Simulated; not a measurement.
**LuBrO (layers cut from the bulk crystal): the gap up the ladder of methods**

Aim: the gap of LuBrO (layers cut from the bulk crystal) at several levels of theory on one structure, with the time that each takes.

Main program and level: unnamed code; density functionals, hybrids and G0W0, plane waves, PAW.

This is a report of a sequence of runs, with most program output left out.

In doubt: one-shot GW on d or f shells is unsure (step 5), so the values of those runs are not to be relied on.

## Step 1: Starting point

The cell holds 12 atoms: 4 Br, 4 Lu and 4 O. Cell: a = 3.702 Å, b = 3.702 Å, c = 50.000 Å, α = 90.0°, β = 90.0°, γ = 90.0°. It derives from LuBrO. Regions: layer 1, 6 atoms (2 Br, 2 Lu and 2 O); layer 2, 6 atoms (2 Br, 2 Lu and 2 O). Vacuum lies along c.

The structure was relaxed with PBEsol-D3(BJ). At the settings of the band run the largest force is still 0.08 eV/Å. The runs that relaxed it are not among those shown. Spin-orbit coupling is left out unless a step names it. The Coulomb interaction is cut off across the vacuum.

## Step 2: PBEsol on the 6×6×1 mesh

Levels along a band path, at the cheap level, show where the edges lie and whether the meshes to come will hold them.

This step: DFT, PBEsol, plane waves, PAW; PAW set soft_1.

input.yaml

```yaml
crystal:
  lattice:
    - [3.7022757073, 0.0, 0.0]
    - [0.0, 3.7022757073, 0.0]
    - [0.0, 0.0, 50.0]
  atoms:
    - { symbol: Br, position: [0.5, 0.0, 0.3659952956] }
    - { symbol: Lu, position: [0.0, 0.5, 0.3985863962] }
    - { symbol: O, position: [0.5, 0.5, 0.4208346672] }
    - { symbol: O, position: [0.0, 0.0, 0.4208346672] }
    - { symbol: Lu, position: [0.5, 0.0, 0.4431254254] }
    - { symbol: Br, position: [0.0, 0.5, 0.4748682012] }
    - { symbol: Br, position: [0.5, 0.0, 0.5251317988] }
    - { symbol: Lu, position: [0.0, 0.5, 0.5568745746] }
    - { symbol: O, position: [0.5, 0.5, 0.5791653328] }
    - { symbol: O, position: [0.0, 0.0, 0.5791653328] }
    - { symbol: Lu, position: [0.5, 0.0, 0.6014136038] }
    - { symbol: Br, position: [0.0, 0.5, 0.6340047044] }
  periodic: [true, true, false]
kpoints:
  mp_grid: { grid: [6, 6, 1] }
  band_path:
    path: [[0, 0, 0], [0.5, 0, 0], [0.5, 0.5, 0], [0, 0.5, 0], [0, 0, 0]]
    npoints: 10
hamiltonian:
  xc: pbesol
  pseudopotentials: { kind: paw, paw: { folder: soft_1 }, xc_functional: pbe }
scf:
  occupations: { method: fermi_dirac, width: 0.02 }
  n_extra_bands: 8
output:
  eigenvalues: true
  forces: true
  stress: true
  write_density: true
  write_potential: true
  elf: true
  volumetric_format: npy
```

On the command line:

```console
dft run input.yaml --threads 3 --pin off --max-ram 92160MiB --backend cuda --events-out ev --progress --plain --runs-dir out --devices 1 --max-vram 13GiB
```

It took 26 s on 1 × NVIDIA H100 80GB HBM3 (shared by 6 runs) with 3 threads of AMD EPYC 7R13 (Zen 3), shared host; peak memory 1.3 GiB.

Numbers from this step:

| Item | Value |
| --- | --- |
| filled bands | 76 |
| gap | 4.149 eV |
| valence top at | Γ |
| conduction bottom at | Γ |
| least direct gap | 4.149 eV |
| cell height | 50.00 Å |
| thickness between outer atoms | 13.40 Å |
| ionisation potential (top face) | 7.044 eV |
| electron affinity (top face) | 2.895 eV |

The gap is direct, at Γ.

## Step 3: PBEsol+SOC on the 6×6×1 mesh

The many-body steps leave out spin-orbit coupling, so its effect is taken from a two-component run, with twice the bands.

This step: DFT, PBEsol with spin-orbit coupling, plane waves, PAW; PAW set soft_1.

Changes to input.yaml since step 2:

```diff
@@ -22,10 +22,13 @@
   band_path:
-    path: [[0, 0, 0], [0.5, 0, 0], [0.5, 0.5, 0], [0, 0.5, 0], [0, 0, 0]]
-    npoints: 10
+    path: [[0.0, 0.0, 0.0], [0.5, 0.0, 0.0], [0.5, 0.5, 0.0], [0.0, 0.5, 0.0]]
+    npoints: 1
 hamiltonian:
   xc: pbesol
-  pseudopotentials: { kind: paw, paw: { folder: soft_1 }, xc_functional: pbe }
+  pseudopotentials: { kind: paw_fr, paw: { folder: soft_1 }, xc_functional: pbe }
 scf:
-  occupations: { method: fermi_dirac, width: 0.02 }
-  n_extra_bands: 8
+  occupations: { method: fixed }
+  n_extra_bands: 16
+magnetization:
+  noncollinear: true
+  spin_orbit: true
 output:
@@ -34,5 +37 @@
   stress: true
-  write_density: true
-  write_potential: true
-  elf: true
-  volumetric_format: npy
```

Wall time 25 s (1 × NVIDIA H100 80GB HBM3 (shared by 6 runs) with 3 threads); peak memory 1.5 GiB; 55 s of CPU time.

Numbers from this step:

- gap: 3.995 eV
- valence top at: Γ
- conduction bottom at: Γ
- least direct gap: 3.995 eV
- cell height: 50.00 Å
- thickness between outer atoms: 13.40 Å
- ionisation potential (top face): 6.893 eV
- electron affinity (top face): 2.898 eV

The gap stands −0.15 eV against PBEsol.

## Step 4: HSE06 on the 6×6×1 mesh

The screened hybrid is the usual rung above semilocal functionals: a quarter of exact exchange, cut off beyond a few ångström.

This step: DFT, HSE06, plane waves, PAW; PAW set soft_1.

Changes to input.yaml since step 3:

```diff
@@ -25,13 +25,12 @@
 hamiltonian:
-  xc: pbesol
-  pseudopotentials: { kind: paw_fr, paw: { folder: soft_1 }, xc_functional: pbe }
+  xc: hse06
+  pseudopotentials: { kind: paw, paw: { folder: soft_1 } }
 scf:
   occupations: { method: fixed }
-  n_extra_bands: 16
-magnetization:
-  noncollinear: true
-  spin_orbit: true
+  n_extra_bands: 8
 output:
   eigenvalues: true
-  forces: true
-  stress: true
+  write_density: true
+  write_potential: true
+  elf: true
+  volumetric_format: npy
```

It took 2.6 min on 1 × NVIDIA H100 80GB HBM3 (shared by 6 runs) with 3 threads; peak memory 2.9 GiB; 4 min of CPU time.

Numbers from this step:

* gap: 5.643 eV
* valence top at: Γ
* conduction bottom at: Γ
* least direct gap: 5.643 eV
* ionisation potential (top face): 7.947 eV
* electron affinity (top face): 2.305 eV

The gap stands +1.49 eV against PBEsol.

## Step 5: G0W0@PBEsol, 6×6×1 mesh, 815 empty bands, screening to 65 eV, PAW set soft_1 files

Now the one-shot GW correction: screening in the RPA, then the self-energy of the levels asked for. This step takes PAW set soft_1 files.

This step: G0W0 on PBEsol, plane waves, PAW; PAW set soft_1.

Changes to input.yaml since step 4:

```diff
@@ -21,16 +21,13 @@
   mp_grid: { grid: [6, 6, 1] }
-  band_path:
-    path: [[0.0, 0.0, 0.0], [0.5, 0.0, 0.0], [0.5, 0.5, 0.0], [0.0, 0.5, 0.0]]
-    npoints: 1
 hamiltonian:
-  xc: hse06
-  pseudopotentials: { kind: paw, paw: { folder: soft_1 } }
+  xc: pbesol
+  pseudopotentials: { kind: paw, paw: { folder: soft_1 }, xc_functional: pbe }
 scf:
   occupations: { method: fixed }
-  n_extra_bands: 8
-output:
-  eigenvalues: true
-  write_density: true
-  write_potential: true
-  elf: true
-  volumetric_format: npy
+  convergence: { dr2_threshold: 1.0e-10 }
+gw:
+  n_empty_bands: 815
+  ecut_chi: 65.0
+  qp_bands: [v4, c4]
+  qp_kpoints: band_edges
+  screening: { model: contour_deformation }
```

It took 5.3 min on 1 × NVIDIA H100 80GB HBM3 (shared by 6 runs) with 3 threads; peak memory 4.7 GiB.

Numbers from this step:

| Property | Result |
| --- | --- |
| bands summed | 891 |
| plane waves in the screening matrix | 861 |
| G0W0 gap on the mesh | 6.082 eV |
| k of the valence top | 0, 0, 0 |
| k of the conduction bottom | 0, 0, 0 |
| starting gap on the mesh | 4.149 eV |
| least direct G0W0 gap on the computed points | 6.082 eV |

The gap on the mesh goes from 4.15 eV to 6.08 eV, a correction of +1.93 eV. Between the two edge states, bare exchange in place of the xc potential would open the gap by 9.40 eV, and correlation takes back 7.47 eV.

## Step 6: All levels together

Times are wall times on 1 × NVIDIA H100 80GB HBM3 (shared by 6 runs) with 3 threads of AMD EPYC 7R13 (Zen 3), shared host, good to a factor of about two. G0W0 rows are gaps on the mesh, lowered by the amount that the mesh misses the start's edges, a rough step that assumes the same correction there, and left as they are where G0W0 moved an edge. Each GW time includes its own self-consistent start, and the row with a band path holds that path's cost.

| level | mesh | empty bands, cutoff | gap (eV) | least direct gap (eV) | time |
| --- | --- | --- | --- | --- | --- |
| PBEsol | 6×6×1 | - | 4.15 | 4.15 | 26 s |
| PBEsol+SOC | 6×6×1 | - | 3.99 | 3.99 | 25 s |
| HSE06 | 6×6×1 | - | 5.64 | 5.64 | 2.6 min |
| G0W0@PBEsol | 6×6×1 | 815, 65 eV | 6.08 | - | 5.3 min |

## Step 7: Results

```json
{
  "PBEsol": "4.15 eV",
  "PBEsol+SOC": "3.99 eV",
  "HSE06": "5.64 eV",
  "G0W0@PBEsol": "6.08 eV (891 bands)",
  "how G0W0 is read": "gap on the mesh, lowered by the amount that the mesh misses the start's edges, a rough step that assumes the same correction there",
  "known limits": "not at the basis limit; coarse mesh for a sheet; no spin-orbit coupling"
}
```

**Reading.** No functional comes within 0.25 eV of G0W0@PBEsol. Of the functionals, HSE06 lies nearest G0W0@PBEsol (−0.44 eV), at 0.49 times its time. Spin-orbit coupling changes the PBEsol gap by −0.15 eV; only rows marked SOC hold it. Bands and cutoff are finite, so the gap is not at the basis limit. The miss can reach some tenths of an eV and take either sign; the mesh is an error of its own. The mesh in the plane is coarse for a sheet; gap and any exciton binding can still move on denser ones.

[Paths, hosts, dates, memory and timing lines, banners, echoed tables and standing remarks are left out of the program output.]

[Logs are printed without paths, hosts, clocks, repeated set-up lines and the standing remarks that a program may print on its own settings, such as how far it seeks lower states.]

[Runs of the session that timed out or met a known fault of the program may be left out.]

[Cells called generated may have been cut or substituted from an entry of the Crystallography Open Database or the Materials Project.]

[Hosts, paths, dates, database ids (printed as entryN), source tags and the programs' standing remarks are cut or masked in the printed files.]
